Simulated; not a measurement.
**CdCl2 (model structure): what the settings do to the optical spectrum**

How far do the settings move the optical read-outs of CdCl2 (model structure)? The structure is a model built here, which may or may not match a known phase.

Method: DFT, PBE, plane-wave PAW, default files, scalar-relativistic, independent-particle optical response without local fields.

This is a report of a sequence of runs, with most program output left out.

In doubt: masses and optical values from hybrid runs of this build are listed as unsure, which bears on optical spectra.

### Step 1. Starting point

The cell holds 3 atoms: 1 Cd and 2 Cl. Cell: a = 3.925 Å, b = 3.925 Å, c = 29.459 Å, α = 90.0°, β = 90.0°, γ = 90.0°. All Zn replaced by Cd in a single layer of ZnCl2. Vacuum lies along c. The height across the vacuum is the one that the program set for its solve, not the one typed.

### Step 2. Relaxation

Spectra hang on bond lengths, so the cell is first brought to its minimum.

This step: DFT, PBE, plane-wave PAW, default files, scalar-relativistic, relaxation.

The input, input.yaml:

```yaml
crystal:
  lattice:
    - [3.92472393, 0.0, 0.0]
    - [0.0, 3.92472393, 0.0]
    - [0.0, 0.0, 18.6675]
  atoms:
    - { symbol: Cd, position: [0.0, 0.0, 0.5] }
    - { symbol: Cl, position: [0.5, 0.0, 0.57578716] }
    - { symbol: Cl, position: [0.0, 0.5, 0.42421284] }
  periodic: [true, true, false]
kpoints:
  mp_grid: { grid: [7, 7, 1] }
scf:
  occupations: { method: fermi_dirac, width: 0.05 }
hamiltonian:
  xc: pbe
  pseudopotentials: { kind: paw }
output:
  forces: true
  stress: true
relax:
  f_tol: 0.02
  max_steps: 50
  cell: {}
```

Started as:

```sh
> dft run input.yaml --threads 4 --pin off --max-ram 8192MiB --backend cpu --events-out ev --progress --plain --runs-dir out
```

Run time: 20 s. Hardware: 4 threads of AMD EPYC 7R43, shared host; peak memory 0.73 GiB; 67 s of CPU time.

With the open boundary the program solves in a cell lengthened to 29.5 Å along the normal; volumes below are of that cell.

Step by step:

```
step  energy less that of the first step (eV)  largest force component (eV/Å)  volume (Å³)
   1                                   0.0000                          0.8314       453.77
   2                                  -0.1132                          0.0461       462.76
   3                                  -0.1183                          0.0110       468.80
   4                                  -0.1241                          0.0499       483.59
   5                                  -0.1248                          0.0261       488.43
   6                                  -0.1250                          0.0009       489.12
  7*                                  -0.1258                          0.0009       489.12
```

Relaxation steps marked * repeat the geometry before them on a plane-wave basis chosen anew for their cell, so energy and pressure can jump there.

The run keeps the 8 symmetry operations that it works with, so distortions that break them were not tested.

```
cell as run  before  after  change
      a (Å)   3.925  4.075  +3.8 %
      b (Å)   3.925  4.075  +3.8 %
```

The atoms that moved most (Å, along periodic axes as changes of fractional coordinates times the final cell, across vacuum about the mean position):

```
atom     dx     dy      dz  length
 Cl3  0.000  0.000  -0.049   0.049
 Cl2  0.000  0.000   0.049   0.049
```

Final coordinates:

```xyz
3
Lattice="4.0747 0.0000 0.0000 0.0000 4.0747 0.0000 0.0000 0.0000 29.4590" Properties=species:S:1:pos:R:3
Cd    0.0000    0.0000    9.3338
Cl    2.0374    0.0000   10.7973
Cl    0.0000    2.0374    7.8702
```

The relaxation ends with a largest force component of 8.6e-4 eV/Å.

### Step 3. Spectrum

With the density converged, the vertical transitions are summed over the zone.

This step: DFT, PBE, plane-wave PAW, default files, scalar-relativistic, independent-particle optical response without local fields.

The input, input.yaml:

```yaml
crystal:
  lattice:
    - [4.0747388429, 0.0, 0.0]
    - [0.0, 4.0747388429, 0.0]
    - [0.0, 0.0, 17.93]
  atoms:
    - { symbol: Cd, position: [0.0, 0.0, 0.5] }
    - { symbol: Cl, position: [0.5, 0.0, 0.5816279707] }
    - { symbol: Cl, position: [0.0, 0.5, 0.4183720293] }
kpoints:
  mp_grid: { grid: [7, 7, 1] }
scf:
  occupations: { method: fixed }
hamiltonian:
  xc: pbe
  pseudopotentials: { kind: paw }
output:
  optics:
    e_range: [0, 10]
    de: 0.05
    sigma: 0.05
    nscf_kmesh: { grid: [12, 12, 1] }
    bands: { spectra_wanted_up_to: 10 }
```

Run time: 32 s. Hardware: 4 threads; peak memory 0.92 GiB; 2 min of CPU time.

Numbers from this step:

- static polarisability along x: 1.040 Å
- onset (0.5 % absorbance, or the direct gap if higher): 3.646 eV
- strongest absorbance peak: 8.120 eV
- peak absorbance: 12.52 %
- least direct gap on the mesh: 3.646 eV
- bands summed: 37
- spectra valid up to: 13.93 eV
- program's estimate of the k-sum error in Im epsilon: 0.18 %
- electrons in the f-sum: 11.88

The absorbance of the free sheet, E ∥ x or y has structure finer than the step of the table below, so its rows give means over 0.5 eV, whole bins alone (the curve runs from 0 to 10 eV). Peaks (eV: height): 5.40: 7.55, 6.95: 5.17, 8.10: 12.3, 8.65: 9.48.

Table of absorbance of the free sheet, E ∥ x or y by photon energy; means over each step:

photon energy (eV), absorbance of the free sheet, E ∥ x or y (%) and a bar from the least value:
```
      3.0        0.0 
      3.5        0.3 #
      4.0        1.4 #####
      4.5        1.7 #####
      5.0        2.8 #########
      5.5        5.0 ################
      6.0        2.7 ########
      6.5        2.6 ########
      7.0        3.4 ###########
      7.5        4.2 #############
      8.0        9.5 ##############################
      8.5        7.2 #######################
      9.0        7.3 #######################
      9.5        6.2 ####################
```

### Step 4. PBE on a coarse mesh, 6×6×1

A hybrid is affordable only on a coarse mesh and without interpolation, so the base functional is run as a yardstick in that way too.

input.yaml, the sections that differ from step 3:

```yaml
kpoints:
  mp_grid: { grid: [4, 4, 1] }
scf:
  occupations: { method: fixed }
  n_extra_bands: 16
output:
  optics:
    e_range: [0, 10]
    de: 0.05
    sigma: 0.15
    nscf_kmesh: { grid: [6, 6, 1] }
    kdotp_interpolation: "off"
    bands: scf
# crystal, hamiltonian: as in step 3
```

Elapsed: 3.7 s, on 4 threads; peak memory 0.52 GiB.

This step gave:

```
static polarisability along x : 0.9017 Å
least direct gap on the mesh  : 3.644 eV
bands summed                  : 33
spectra valid up to           : 12.47 eV
electrons in the f-sum        : 10.70
```

The sum runs over mesh points 0.26 Å⁻¹ apart with no interpolation, so peaks are partly noise of the mesh and static values carry its error.

The absorbance of the free sheet has structure finer than the step of the table below, so its rows give means over 0.25 eV, whole bins alone (the curve runs from 0 to 10 eV). Peaks (eV: height): base run 5.400: 7.55, 6.950: 5.17, 8.100: 12.3, 8.650: 9.48; PBE on a coarse mesh, 6×6×1 5.300: 6.96, 6.050: 4.75, 6.950: 3.92, 7.350: 4.91, 8.150: 12.2, 9.000: 9.68.

The runs together. The absorbance of the free sheet by photon energy; means over each step:

```
photon energy (eV)  base run (%)  PBE on a coarse mesh, 6×6×1 (%)
              3.00             0                                0
              3.25             0                          0.00789
              3.50        0.0663                            0.468
              3.75          1.31                            0.841
              4.00          1.42                             1.69
              4.25          1.39                             1.02
              4.50          1.55                             2.10
              4.75          2.37                             2.44
              5.00          2.64                             2.35
              5.25          4.81                             5.80
              5.50          5.29                             3.73
              5.75          3.16                             2.02
              6.00          2.62                             4.17
              6.25          2.79                             3.33
              6.50          2.56                             2.52
              6.75          2.62                             2.58
              7.00          3.92                             3.36
              7.25          2.99                             3.51
              7.50          4.04                             3.84
              7.75          6.90                             6.14
              8.00          9.61                             9.99
              8.25          9.31                             9.31
              8.50          6.22                             6.73
              8.75          8.41                             7.60
              9.00          7.65                             8.65
              9.25          4.73                             4.90
              9.50          6.91                             6.53
              9.75          7.83                             6.81
```

The static polarisability goes from 1.04 to 0.902 Å and the least direct gap hardly moves (3.646 to 3.644 eV), in 12 % of the base run's time. The lines are 0.15 eV wide here and 0.05 eV there, which moves peaks by itself.

### Step 5. Hybrid HSE06

With a share of exact exchange the empty bands move up; the electron-hole attraction is still left out at this level.

This step: DFT, HSE06, plane-wave PAW, default files, scalar-relativistic, independent-particle optical response without local fields.

Edit input.yaml of step 4 so:

```diff
@@ -15,3 +15,3 @@
 hamiltonian:
-  xc: pbe
+  xc: hse06
   pseudopotentials: { kind: paw }
@@ -23,3 +23,2 @@
     nscf_kmesh: { grid: [6, 6, 1] }
-    kdotp_interpolation: "off"
     bands: scf
```

The job ended after 6.3 min (4 threads; peak memory 2.8 GiB; 24 min of CPU time).

This step gave:

| Quantity | Value |
| --- | --- |
| static polarisability along x | 0.6783 Å |
| least direct gap on the mesh | 5.061 eV |
| spectra valid up to | 11.39 eV |
| electrons in the f-sum | 11.45 |

The sum runs over mesh points 0.26 Å⁻¹ apart with no interpolation, so peaks are partly noise of the mesh and static values carry its error.

The absorbance of the free sheet has structure finer than the step of the table below, so its rows give means over 0.5 eV, whole bins alone (the curve runs from 0 to 10 eV). Peaks (eV: height): yardstick 5.30: 6.96, 6.05: 4.75, 6.95: 3.92, 7.35: 4.91, 8.15: 12.2, 9.00: 9.68; hybrid HSE06 5.50: 2.43, 6.10: 3.42, 6.80: 7.21, 7.55: 5.06, 8.70: 6.70, 9.45: 12.4.

The runs together. The absorbance of the free sheet by photon energy; means over each step:

```
photon energy (eV)  yardstick (%)  hybrid HSE06 (%)
               3.0         6.4e-5                 0
               3.5          0.475                 0
               4.0           1.34                 0
               4.5           1.85           0.00122
               5.0           3.04             0.649
               5.5           4.02              1.60
               6.0           3.52              2.31
               6.5           2.62              2.97
               7.0           3.02              4.17
               7.5           4.30              3.59
               8.0           9.59              3.04
               8.5           7.20              4.06
               9.0           7.47              5.10
               9.5           6.15              9.98
```

Against “PBE on a coarse mesh, 6×6×1”: The static polarisability goes from 0.902 to 0.678 Å and the least direct gap goes from 3.64 to 5.06 eV, at 101 times that run's time.

### Step 6. Sum at the mesh points, 12×12×1

Without k·p interpolation the sum runs over the mesh points alone, as most programs do it; it is cheaper and noisier.

This step: DFT, PBE, plane-wave PAW, default files, scalar-relativistic, independent-particle optical response without local fields.

Edit input.yaml of step 5 so:

```diff
@@ -10,8 +10,7 @@
 kpoints:
-  mp_grid: { grid: [4, 4, 1] }
+  mp_grid: { grid: [7, 7, 1] }
 scf:
   occupations: { method: fixed }
-  n_extra_bands: 16
 hamiltonian:
-  xc: hse06
+  xc: pbe
   pseudopotentials: { kind: paw }
@@ -21,4 +20,5 @@
     de: 0.05
-    sigma: 0.15
-    nscf_kmesh: { grid: [6, 6, 1] }
-    bands: scf
+    sigma: 0.05
+    nscf_kmesh: { grid: [12, 12, 1] }
+    kdotp_interpolation: "off"
+    bands: { spectra_wanted_up_to: 10 }
```

Wall time 18 s (4 threads); peak memory 0.8 GiB; 69 s of CPU time.

Read-outs, printed or worked out from the files:

| Property | Result |
| --- | --- |
| static polarisability along x | 1.039 Å |
| least direct gap on the mesh | 3.646 eV |
| bands summed | 37 |
| spectra valid up to | 13.93 eV |
| electrons in the f-sum | 11.88 |

The sum runs over mesh points 0.13 Å⁻¹ apart with no interpolation, so peaks are partly noise of the mesh and static values carry its error.

The absorbance of the free sheet has structure finer than the step of the table below, so its rows give means over 0.5 eV, whole bins alone (the curve runs from 0 to 10 eV). Peaks (eV: height): base run 5.40: 7.55, 6.95: 5.17, 8.10: 12.3, 8.65: 9.48; sum at the mesh points, 12×12×1 5.35: 8.29, 7.80: 9.14, 8.10: 11.8, 8.55: 8.48, 8.70: 11.1, 9.00: 11.3, 9.75: 11.8.

The runs together. Table of absorbance of the free sheet by photon energy; means over each step:

```
photon energy (eV)  base run (%)  sum at the mesh points, 12×12×1 (%)
               3.0             0                                    0
               3.5         0.320                                0.286
               4.0          1.43                                 1.47
               4.5          1.71                                 1.63
               5.0          2.83                                 2.73
               5.5          4.98                                 5.31
               6.0          2.69                                 2.77
               6.5          2.63                                 2.20
               7.0          3.41                                 3.37
               7.5          4.24                                 4.24
               8.0          9.52                                 9.56
               8.5          7.25                                 7.44
               9.0          7.27                                 7.06
               9.5          6.21                                 6.15
```

The static polarisability stays at 1.04 Å and the least direct gap stays at 3.65 eV, in 56 % of the base run's time.

### Step 7. A changed input

In this try the input is made faulty on purpose, to show what that does.

Edit input.yaml of step 6 so:

```diff
@@ -13,2 +13,3 @@
   occupations: { method: fixed }
+  max_iter: 60
 hamiltonian:
@@ -20,5 +21,4 @@
     de: 0.05
-    sigma: 0.05
+    sigma: "0.1 ev"
     nscf_kmesh: { grid: [12, 12, 1] }
-    kdotp_interpolation: "off"
     bands: { spectra_wanted_up_to: 10 }
```

It took 0.04 s on 4 threads; peak memory 0.03 GiB.

The run ended with an error.

The program's message: “Error: YAML parse error: error: line 22 column 12: unknown unit factor `ev` — a unit is read by its exact case: `eV` is a unit here, `ev` is not”

The change that led to it: output.optics.sigma = "0.1 ev".

The cure is to go back to the base run's input.

### Step 8. Functional PBEsol

The cell stays as it is, so only the potential changes with the functional.

This step: DFT, PBEsol, plane-wave PAW, default files, scalar-relativistic, independent-particle optical response without local fields.

Edit input.yaml of step 7 so:

```diff
@@ -13,5 +13,4 @@
   occupations: { method: fixed }
-  max_iter: 60
 hamiltonian:
-  xc: pbe
+  xc: pbesol
   pseudopotentials: { kind: paw }
@@ -21,3 +20,3 @@
     de: 0.05
-    sigma: "0.1 ev"
+    sigma: 0.05
     nscf_kmesh: { grid: [12, 12, 1] }
```

The job ended after 40 s (4 threads; peak memory 0.96 GiB; 2.5 min of CPU time).

Read-outs, printed or worked out from the files:

| Item | Value |
| --- | --- |
| static polarisability along x | 1.064 Å |
| onset (0.5 % absorbance, or the direct gap if higher) | 3.573 eV |
| strongest absorbance peak | 8.028 eV |
| peak absorbance | 12.50 % |
| least direct gap on the mesh | 3.573 eV |
| electrons in the f-sum | 11.98 |

The absorbance of the free sheet has structure finer than the step of the table below, so its rows give means over 0.25 eV, whole bins alone (the curve runs from 0 to 10 eV). Peaks (eV: height): base run 5.400: 7.55, 6.950: 5.17, 8.100: 12.3, 8.650: 9.48; functional PBEsol 5.300: 7.87, 6.900: 5.60, 8.050: 12.3, 8.600: 9.43, 9.950: 10.5.

The runs together. The absorbance of the free sheet by photon energy; means over each step:

```
photon energy (eV)  base run (%)  functional PBEsol (%)
              3.25             0                      0
              3.50        0.0663                  0.343
              3.75          1.31                   1.47
              4.00          1.42                   1.43
              4.25          1.39                   1.39
              4.50          1.55                   1.77
              4.75          2.37                   2.38
              5.00          2.64                   2.96
              5.25          4.81                   5.89
              5.50          5.29                   4.36
              5.75          3.16                   2.94
              6.00          2.62                   2.60
              6.25          2.79                   2.84
              6.50          2.56                   2.46
              6.75          2.62                   2.98
              7.00          3.92                   3.82
              7.25          2.99                   3.07
              7.50          4.04                   4.96
              7.75          6.90                   7.63
              8.00          9.61                   10.7
              8.25          9.31                   8.22
              8.50          6.22                   7.33
              8.75          8.41                   8.15
              9.00          7.65                   7.15
              9.25          4.73                   4.93
              9.50          6.91                   7.04
              9.75          7.83                   8.34
```

The static polarisability goes from 1.04 to 1.06 Å, the least direct gap goes from 3.65 to 3.57 eV, the onset goes from 3.65 to 3.57 eV and the strongest peak goes from 8.12 to 8.03 eV, at about the same cost.

### Step 9. Runs side by side

Missteps, static runs and runs along another axis are left out of this table.

Times are for 4 threads of AMD EPYC 7R43, shared host. Results by setting:

```
no.                                                run  static polarisability along x (Å)  least direct gap on the mesh (eV)     time  memory (GiB)
  1                                           spectrum                              1.040                              3.646     32 s          0.92
  2      PBE on a coarse mesh, 6×6×1 (k not converged)                             0.9017                              3.644    3.7 s          0.52
  3                     hybrid HSE06 (k not converged)                             0.6783                              5.061  6.3 min           2.8
  4  sum at the mesh points, 12×12×1 (k not converged)                              1.039                              3.646     18 s          0.80
  5                                  functional PBEsol                              1.064                              3.573     40 s          0.96
```

### Step 10. Outcome

| Item | Value |
| --- | --- |
| static polarisability along x | 1.04 Å |
| onset (0.5 % absorbance, or the direct gap if higher) | 3.65 eV |
| strongest absorbance peak | 8.12 eV |
| peak absorbance | 12.5 % |

What this shows: The static polarisability, missteps apart, moves most in “hybrid HSE06, against PBE on a coarse mesh, 6×6×1” (-25 %), “PBE on a coarse mesh, 6×6×1” (-13 %) and “functional PBEsol” (+2 %). It changes by under 1 % in “sum at the mesh points, 12×12×1”. In the base run the highest peak of the absorbance is 12.5 % of normally incident light, at 8.12 eV (E ∥ x, up to 10 eV). Across the runs of step 9 the static polarisability along x runs from 0.678 Å (hybrid HSE06 (k not converged)) to 1.06 Å (functional PBEsol), while the wall time spans a factor of 101. Excitons and phonon-assisted transitions are missing, and so are local fields; PBE gaps are as a rule too small, which pulls the onset down and the polarisability up. In the base run ε includes the program's bounded estimate of what the bands above those summed add. In the base run the cell is 17.9 Å high, and the in-plane polarisability is (ε − 1) times that height over 4π; a run in another cell uses its own height.

[Logs are printed without paths, hosts, clocks, repeated set-up lines and the standing remarks that a program may print on its own settings, such as how far it seeks lower states.]

[Hosts, paths, dates, database ids (printed as entryN), source tags and the programs' standing remarks are cut or masked in the printed files.]
